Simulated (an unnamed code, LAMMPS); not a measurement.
# Glassy CaAl2SiO6 (110 atoms) under strain: runs compared

Aim: relax glassy CaAl2SiO6 (110 atoms), then change its volume and shape to read moduli from the stress.

Computed with the unnamed code: Kohn-Sham DFT, PBE, PAW (set soft_2), plane waves.

## Step 1: The cell as built

The cell holds 110 atoms: 22 Al, 11 Ca, 66 O and 11 Si. Its edges and angles: a = 11.054 Å, b = 11.054 Å, c = 11.054 Å, α = 90.0°, β = 90.0°, γ = 90.0°. 110 atoms (22 Al, 11 Ca, 66 O, 11 Si) placed at random at 2.9 g/cm³, melted at 4500 K for 20 ps at fixed volume with the Morse and Coulomb pair potential with partial charges (Pedone, Malavasi, Menziani, Cormack and Segre, J. Phys. Chem. B 110, 11780 (2006)). Quenched from 4500 K to 300 K at 10 K/ps and fixed volume, held 20 ps at zero pressure.

What the set-up can't give: The quench rate of 10 K/ps far exceeds what a furnace or splat quench reaches, so expect more defects and frozen-in strain than in a real sample. The starting topology of bonds comes from the classical model, and needn't be the one that DFT or experiment would give. Only the Γ point is sampled.

## Step 2: The reference run

The reference is a single point at the end of the relaxation.

Every strained cell starts from the geometry of this run, and its atoms are relaxed with the cell held.

Its input, with most atom lines left out:

```yaml
crystal:
  lattice:
    - [11.00922, 0.10278, 0.05299]
    - [0.10278, 11.30332, 0.03281]
    - [0.05299, 0.03281, 11.39749]
  atoms:
    - { symbol: Al, position: [0.20342, 0.28974, 0.42111] }
    - { symbol: Al, position: [0.07994, 0.79818, 0.52567] }
    - { symbol: Al, position: [0.96059, 0.8711, 0.76481] }
    - { symbol: Al, position: [0.59511, 0.12937, 0.8703] }
    - { symbol: Al, position: [0.06933, 0.75597, 0.08823] }
    - { symbol: Al, position: [0.78872, 0.24095, 0.02918] }
    - { symbol: Al, position: [0.86937, 0.9439, 0.19069] }
    [... atom lines 8 to 110 left out ...]
kpoints:
  mp_grid: { grid: [1, 1, 1] }
hamiltonian:
  xc: pbe
scf:
  occupations: { method: fermi_dirac, width: 0.05 }
output:
  forces: true
  stress: true
  populations: intrinsic
  dos:
    method: { smearing: { sigma: 0.15 } }
    de: 0.1
    projected: { site_lists: { Al: [Al], Ca: [Ca], O: [O], Si: [Si] } }
  eigenvalues: true
  write_density: true
  write_potential: true
  volumetric_format: npy
  elf: true
```

* free energy per atom: -694.6202 eV/atom
* r.m.s. force component: 0.00673 eV/Å
* pressure: 0.01098 GPa

Filled and empty levels are parted by 3.51 eV (at Γ alone); a semilocal functional tends to put such gaps too low. In a disordered cell it changes from sample to sample, and tail or defect levels can set it.

## Step 3: The runs

Each row is one run, on 4 threads of Intel Xeon Platinum 8375C at 2.90GHz (Ice Lake), shared host. The free energy is the program's total, comparable only between runs with the same functional, potentials and atoms.

| run | atoms | outcome | ionic steps, all passes | free energy (eV) | time | host memory (GiB) |
| --- | --- | --- | --- | --- | --- | --- |
| Single point at the start | 110 | converged | - | -76399.692 | 10 s | 1.9 |
| Cell and atoms relaxed | 110 | converged | 25 | -76408.223 | 5.3 min | 2.0 |
| Single point at the relaxed geometry | 110 | converged | - | -76408.223 | 25 s | 2.0 |
| Volume -3 % | 110 | converged | 9 | -76407.914 | 2.4 min | 2.0 |
| Volume +3 % | 110 | converged | 15 | -76407.990 | 4.4 min | 2.1 |
| Volume -6 % | 110 | converged | 15 | -76406.958 | 4 min | 1.9 |
| Volume +6 % | 110 | converged | 13 | -76407.294 | 3.7 min | 2.1 |
| Volume -10 % | 110 | converged | 27 | -76404.941 | 6.4 min | 1.8 |
| Stretched by 1 % along x | 110 | converged | 6 | -76408.165 | 93 s | 2.0 |
| Compressed by 1 % along x | 110 | converged | 7 | -76408.160 | 1.8 min | 2.0 |
| Sheared by 2 % in xy | 110 | converged | 8 | -76408.154 | 2.2 min | 2.0 |

In some runs the program notes that the SCF threshold is loose for the stress.

## Step 4: Pressure against volume

Atoms are relaxed at each volume, in the scaled cell.

| volume change (%) | volume (Å³/atom) | energy change (meV/atom) | pressure (GPa) | largest move on relaxing (Å) | bonds | gap (eV) |
| --- | --- | --- | --- | --- | --- | --- |
| -10 | 11.603 | 29.83 | 7.51 | 1.11 | 209 | 3.83 |
| -6 | 12.119 | 11.50 | 4.95 | 0.62 | 207 | 3.71 |
| -3 | 12.506 | 2.81 | 2.33 | 0.39 | 205 | 3.59 |
| +0 | 12.892 | 0.00 | 0.01 | - | 202 | 3.51 |
| +3 | 13.279 | 2.12 | -1.70 | 0.35 | 200 | 3.34 |
| +6 | 13.666 | 8.44 | -3.54 | 0.49 | 200 | 3.21 |

## Step 5: Uniaxial strain and shear

Stress (GPa, compression positive) less that of the relaxed cell, atoms relaxed:

| strain | xx | yy | zz | xy | energy change (meV/atom) |
| --- | --- | --- | --- | --- | --- |
| stretched by 1 % along x | -1.258 | -0.539 | -0.512 | -0.067 | 0.53 |
| compressed by 1 % along x | 1.241 | 0.524 | 0.535 | 0.085 | 0.57 |
| sheared by 2 % in xy | -0.207 | -0.123 | 0.113 | -0.663 | 0.62 |

## Step 6: Findings

The bulk modulus, from the slope of pressure against ln V over the three points nearest the relaxed volume, is 67.3 GPa; between neighbouring points the slope runs 59, 83, 76, 58 and 64 GPa from the smallest volume up, without a steady fall, so no pressure derivative is given, and the cell yields more easily when compressed beyond -6 %. The count of bonds runs from 200 to 209 over the series, so at some points contacts cross the cutoffs. At -10 % and -6 % some atom moved by over 0.5 Å on relaxing, so those points may sit in another local minimum. The gap goes from 3.83 eV at the smallest volume to 3.21 eV at the largest, -3.8 eV per unit of ln V by a straight line, on the run's k-points. In the Cartesian axes of the cell, finite differences give C11 = 125, C12 = 53.1, C13 = 52.4 and C66 = 33.2 GPa (the shear of 2 % is the engineering strain, εxy = 0.01). The mean of C11, C12 and C13, which equals the bulk modulus in a cubic or isotropic solid, is 76.8 GPa: it lies 14 % over the bulk modulus from the volumes. For an isotropic solid C66 would equal (C11 − C12)/2 = 35.9 GPa; so small a sample needn't be isotropic, and C66 rests on one shear. With the bulk modulus and C66 as K and G, Young's modulus would be about 85 GPa and Poisson's ratio 0.29.

Caveats: Strains are finite and relaxations stop at the force tolerance of the input, which can leave moduli too stiff; they are those of a static cell at zero temperature. Volumes are changed with the cell's shape held, so in an anisotropic solid the modulus lies over the one under free hydrostatic load. The program notes that the SCF threshold of the relaxations is loose for the stress.

The DFT runs together took 32 min of wall time.

[Logs are printed without paths, hosts, clocks, repeated set-up lines and the standing remarks that a program may print on its own settings, such as how far it seeks lower states.]

[Hosts, paths, dates, database ids (printed as entryN), source tags and the programs' standing remarks are cut or masked in the printed files.]
